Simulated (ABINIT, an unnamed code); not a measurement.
# Do two plane-wave codes agree on PNO (P3_2)?, part 3 of 3

Wanted: a cross-check of GW on PNO (P3_2) between programs and kinds of potentials.

ABINIT 10.8.3 and the unnamed code; LDA and many-body steps on it, plane waves. Known limits of the many-body steps: not at the basis limit; coarse k mesh.

So far. Step 6 (ABINIT, norm-conserving, contour deformation): Against G0W0 in ABINIT (3×3×2 mesh, 93 bands, screening to 114.3 eV, Godby-Needs plasmon pole), the gap moves by +0.015 eV. Step 7 (unnamed code, norm-conserving, Godby-Needs plasmon pole): Against G0W0 in ABINIT (3×3×2 mesh, 93 bands, screening to 114.3 eV, Godby-Needs plasmon pole), the gap moves by +0.049 eV.

## (8) the unnamed code, PAW, contour deformation

This step: G0W0 on LDA, plane waves, PAW.

input.yaml

```yaml
crystal:
  lattice:
    - [4.783611555, 0.0, 0.0]
    - [-2.3918057775, 4.1427291285, 0.0]
    - [0.0, 0.0, 5.281207]
  atoms:
    - { symbol: P, position: [0.985906, 0.461916, 0.328176] }
    - { symbol: P, position: [0.538084, 0.52399, 0.9948426667] }
    - { symbol: P, position: [0.47601, 0.014094, 0.6615093333] }
    - { symbol: "N", position: [0.388331, 0.260582, 0.782152] }
    - { symbol: "N", position: [0.872251, 0.611669, 0.1154853333] }
    - { symbol: "N", position: [0.739418, 0.127749, 0.4488186667] }
    - { symbol: O, position: [0.146478, 0.720287, 0.556338] }
    - { symbol: O, position: [0.279713, 0.426191, 0.2230046667] }
    - { symbol: O, position: [0.573809, 0.853522, 0.8896713333] }
kpoints:
  mp_grid: { grid: [3, 3, 2] }
hamiltonian:
  xc: lda
scf:
  occupations: { method: fixed }
gw:
  n_empty_bands: 69
  ecut_chi: 114.29
  qp_bands: [v2, c2]
  qp_kpoints:
    - [0.3333333333333, 0.3333333333333, 0.0]
    - [0.0, 0.0, 0.0]
    - [0.3333333333333, 0.0, 0.0]
  screening: { model: contour_deformation }
```

On the command line:

```bash
dft run input.yaml --threads 4 --pin off --max-ram 7372MiB --backend cpu --events-out ev --progress --plain --runs-dir out
```

Numbers of over 12 decimals in the logs are rounded to 6 here.

The log of the run:

```text
[...]
Crystal: 9 atoms, lattice volume = 104.659 Å³
Basis set: ecut = 420 eV, 2003 PW (Γ)
Bands: 33, of which v1, the nominal top of the filled ones, is band 24 counted from 1 (23 counted from 0)
Symmetry: 3 space group operations
[...]
k-points: 6 of 18 (time reversal used)
[...]
SCF iter   1: F=—  HF=-4968.635673 eV  |F-HF|=—  |Δ(HF+E_count)|=         —  Δρ=1.27e-2  dr2=1.54e-1  ethr=1.77e-3  ⟨swp⟩=6.5  Hψ=986  notcnv=0  defer=39
[...]
SCF iter   7: F=-4968.590979 eV  HF=-4968.590979 eV  |F-HF|=1.56e-8  |Δ(HF+E_count)|=   1.72e-7  Δρ=5.94e-6  dr2=3.41e-8  ethr=2.08e-10  ⟨swp⟩=14.5  Hψ=1303  notcnv=0
SCF 1 converged in 7 iterations: F = -4968.590979 eV  dr2 = 3.41e-8
[...]
NSCF: frozen V_eff on 6 k-points
G₀W₀ screening: q 1/6
[... further progress lines ...]
[...]
SCF converged after 7 iterations
Free energy (F): -4968.590979 eV
[...]
Internal energy: -4968.590979 eV  (E = F + TS)
E sigma→0 (E₀):  -4968.590979 eV
Fermi energy:    4.875479 eV
[...]
--- Band table (eV; the first three rows and the last of 6) ---
  k-point 0: bands = [... 20 lower, 3.4730, 3.8460, 4.3896, 4.3896, 10.1049, 10.5012, 10.5012, 11.6912, ... 5 higher]
  k-point 1: bands = [... 20 lower, 3.4385, 4.2624, 4.2624, 4.7190, 10.2963, 11.0095, 11.0095, 12.1382, ... 5 higher]
  k-point 2: bands = [... 20 lower, 3.2068, 3.6807, 4.6448, 4.8568, 10.2718, 10.7343, 11.5551, 12.1495, ... 5 higher]
  k-point 5: bands = [... 20 lower, 3.6213, 4.1062, 4.1613, 4.3331, 10.5887, 11.2260, 11.3376, 12.2584, ... 5 higher]
--- G₀W₀: contour deformation, 5 samples at zero and on the imaginary axis and 1 off it, 18 q-points, 69 empty bands' worth ---
[...]
0    23      4.3896   -21.6474     3.8006   -17.4394  0.7923     3.9805     3.9821  root
     0    24      4.3896   -21.6474     3.8006   -17.4394  0.7923     3.9805     3.9821  root
     0    25     10.1049   -12.2575    -4.0582   -18.3939  0.8187    12.2197    12.1829  root
     0    26     10.5012    -9.6598    -3.8530   -15.5708  0.8244    12.5952    12.5590  root
     2    23      4.6448   -22.1553     3.8654   -17.9243  0.7919     4.2779     4.2791  root
     2    24      4.8568   -22.2178     3.8028   -18.0911  0.7928     4.5319     4.5328  root
     2    25     10.2718   -11.0415    -4.0377   -17.2851  0.8213    12.5199    12.4777  root
     2    26     10.7343    -9.5426    -4.0407   -15.6979  0.8240    12.8886    12.8488  root
     4    23      4.8336   -22.5651     3.9105   -18.3246  0.7927     4.5027     4.5036  root
     4    24      4.8755   -21.9902     3.7332   -17.9450  0.7923     4.5626     4.5635  root
     4    25     11.1319   -11.0724    -4.1676   -17.5422  0.8158    13.4859    13.4341  root
     4    26     11.3472   -10.0528    -4.1524   -16.4013  0.8159    13.5910    13.5434  root
```

Wall time 4.1 s (4 threads of Intel Xeon Platinum 8559C (Emerald Rapids), shared host); peak memory 0.57 GiB.

This step gave:

```
G0W0 gap on the points computed : 7.619 eV
starting gap on the mesh        : 5.229 eV
Z at the valence top            : 0.7923
Z at the conduction bottom      : 0.8187
k of the valence top            : 0.3333, 0.3333, 0
k of the conduction bottom      : 0, 0, 0
gap by the linearised equation  : 7.657 eV
```

Against G0W0 in ABINIT (3×3×2 mesh, 93 bands, screening to 114.3 eV, contour deformation), the gap moves by +0.143 eV.

## (9) the unnamed code, norm-conserving, contour deformation

This step: G0W0 on LDA, plane waves, norm-conserving pseudopotentials.

input.yaml: that of step 8 with these lines changed.

```diff
@@ -19,2 +19,3 @@
   xc: lda
+  pseudopotentials: { kind: nc, accuracy: standard }
 scf:
@@ -30 +31,4 @@
   screening: { model: contour_deformation }
+  pair_densities: pseudo
+basis:
+  ecutwfc: 979.61
```

The log of the run:

```text
[...]
Crystal: 9 atoms, lattice volume = 104.659 Å³
Basis set: ecut = 979.61 eV, 7275 PW (Γ)
Bands: 33, of which v1, the nominal top of the filled ones, is band 24 counted from 1 (23 counted from 0)
Symmetry: 3 space group operations
[...]
k-points: 6 of 18 (time reversal used)
[...]
2    25     10.2657    -8.5607    -4.0009   -14.3384  0.8193    12.0690    12.0425  root
     2    26     10.7377    -7.5557    -3.9997   -13.2639  0.8223    12.4713    12.4462  root
     4    23      4.8194   -21.8592     3.9765   -17.3240  0.7930     4.2580     4.2608  root
     4    24      4.8640   -21.2883     3.8063   -16.9403  0.7923     4.3196     4.3222  root
     4    25     11.1153    -8.7751    -4.1158   -14.7662  0.8140    13.0237    12.9906  root
     4    26     11.3547    -7.9966    -4.1005   -13.8741  0.8141    13.1616    13.1316  root
[key lines of the parts left out:]
SCF converged after 9 iterations
Free energy (F): -2765.833380 eV
Fermi energy:    4.863960 eV
```

Wall time 6.8 s (4 threads); peak memory 0.94 GiB; 25 s of CPU time.

This step gave:

* G0W0 gap on the points computed: 7.501 eV
* starting gap on the mesh: 5.226 eV
* k of the valence top: 0.3333, 0.3333, 0
* k of the conduction bottom: 0, 0, 0
* gap by the linearised equation: 7.528 eV

Against G0W0 in ABINIT (3×3×2 mesh, 93 bands, screening to 114.3 eV, contour deformation), the gap moves by +0.025 eV.

## (10) Side by side

Times are wall times on the hardware named with each run, good to a factor of about two.

| run | mesh | bands | screening cutoff (eV) | DFT gap (eV) | gap on the mesh (eV) | direct (eV) | ε∞ used | time |
| --- | --- | --- | --- | --- | --- | --- | --- | --- |
| ABINIT, norm-conserving, Godby-Needs plasmon pole | 3×3×2 | 93 | 114.3 | 5.226 | 7.461 | 7.737 | 3.31 | - |
| ABINIT, norm-conserving, contour deformation | 3×3×2 | 93 | 114.3 | 5.226 | 7.476 | 7.736 | 3.31 | - |
| unnamed code, norm-conserving, Godby-Needs plasmon pole | 3×3×2 | 93 | 114.29 | 5.226 | 7.510 | - | 3.30 | 6.7 s |
| unnamed code, PAW, contour deformation | 3×3×2 | 93 | 114.29 | 5.229 | 7.619 | - | 3.33 | 4.1 s |
| unnamed code, norm-conserving, contour deformation | 3×3×2 | 93 | 114.29 | 5.226 | 7.501 | - | 3.30 | 6.8 s |

## (11) Outcome

```json
{
 "ABINIT, norm-conserving, Godby-Needs plasmon pole": "7.461 eV",
 "ABINIT, norm-conserving, contour deformation": "7.476 eV",
 "unnamed code, norm-conserving, Godby-Needs plasmon pole": "7.510 eV",
 "unnamed code, PAW, contour deformation": "7.619 eV",
 "unnamed code, norm-conserving, contour deformation": "7.501 eV",
 "known limits": "not at the basis limit; coarse k mesh"
}
```

**Reading.** The unnamed code, norm-conserving, Godby-Needs plasmon pole lies +0.049 eV from ABINIT, norm-conserving, Godby-Needs plasmon pole; the starts differ by +0.0004 eV and the shifts by +0.049 eV. The unnamed code solves the quasiparticle equation for its root while ABINIT linearises it; linearised, the unnamed code gives 7.527 eV, +0.066 eV from ABINIT. The unnamed code, PAW, contour deformation lies +0.143 eV from ABINIT, norm-conserving, contour deformation; the starts differ by +0.004 eV and the shifts by +0.140 eV. The unnamed code solves the quasiparticle equation for its root while ABINIT linearises it; linearised, the unnamed code gives 7.657 eV, +0.181 eV from ABINIT. The unnamed code, norm-conserving, contour deformation lies +0.025 eV from ABINIT, norm-conserving, contour deformation; the starts differ by +0.0004 eV and the shifts by +0.024 eV. The unnamed code solves the quasiparticle equation for its root while ABINIT linearises it; linearised, the unnamed code gives 7.528 eV, +0.052 eV from ABINIT. Rows with PAW differ in potentials and in the treatment of core-valence exchange; only pairs with norm-conserving files and the same frequency model test the programs themselves. The unnamed code builds its density on the GW mesh itself and its time holds the whole chain; ABINIT read a density from a denser mesh. Bands and cutoff are finite, so the gap is not at the basis limit. The miss can reach some tenths of an eV and take either sign; the mesh is an error of its own. In the G0W0 runs levels were corrected at 3 k points alone, so a gap called «on the mesh» is the least over those, and an edge elsewhere would be missed. A denser mesh or path gives a starting gap of 5.14 eV: the GW mesh misses a band edge, so its gaps are not the fundamental one. The 3×3×2 mesh is coarse for this cell (its supercell is 11 Å along the shortest edge). The RPA ε∞ on it, from the LDA start, is 3.27 and 3.36; such meshes misread the long-range screening, most where the gap is narrow.

[Paths, hosts, dates, memory and timing lines, banners, echoed tables and standing remarks are left out of the program output.]

[Logs are printed without paths, hosts, clocks, repeated set-up lines and the standing remarks that a program may print on its own settings, such as how far it seeks lower states.]

[Runs of the session that timed out or met a known fault of the program may be left out.]

[Hosts, paths, dates, database ids (printed as entryN), source tags and the programs' standing remarks are cut or masked in the printed files.]

[G0W0 gaps are taken among the corrected bands and points alone; a level outside them can change the order at an edge.]

[Where the unnamed code stands beside ABINIT at settings called matched, ABINIT's density can come from a denser mesh and the files from another edition; pairs whose starting gaps differed by over 0.03 eV were left out, so agreement reads better than it is.]
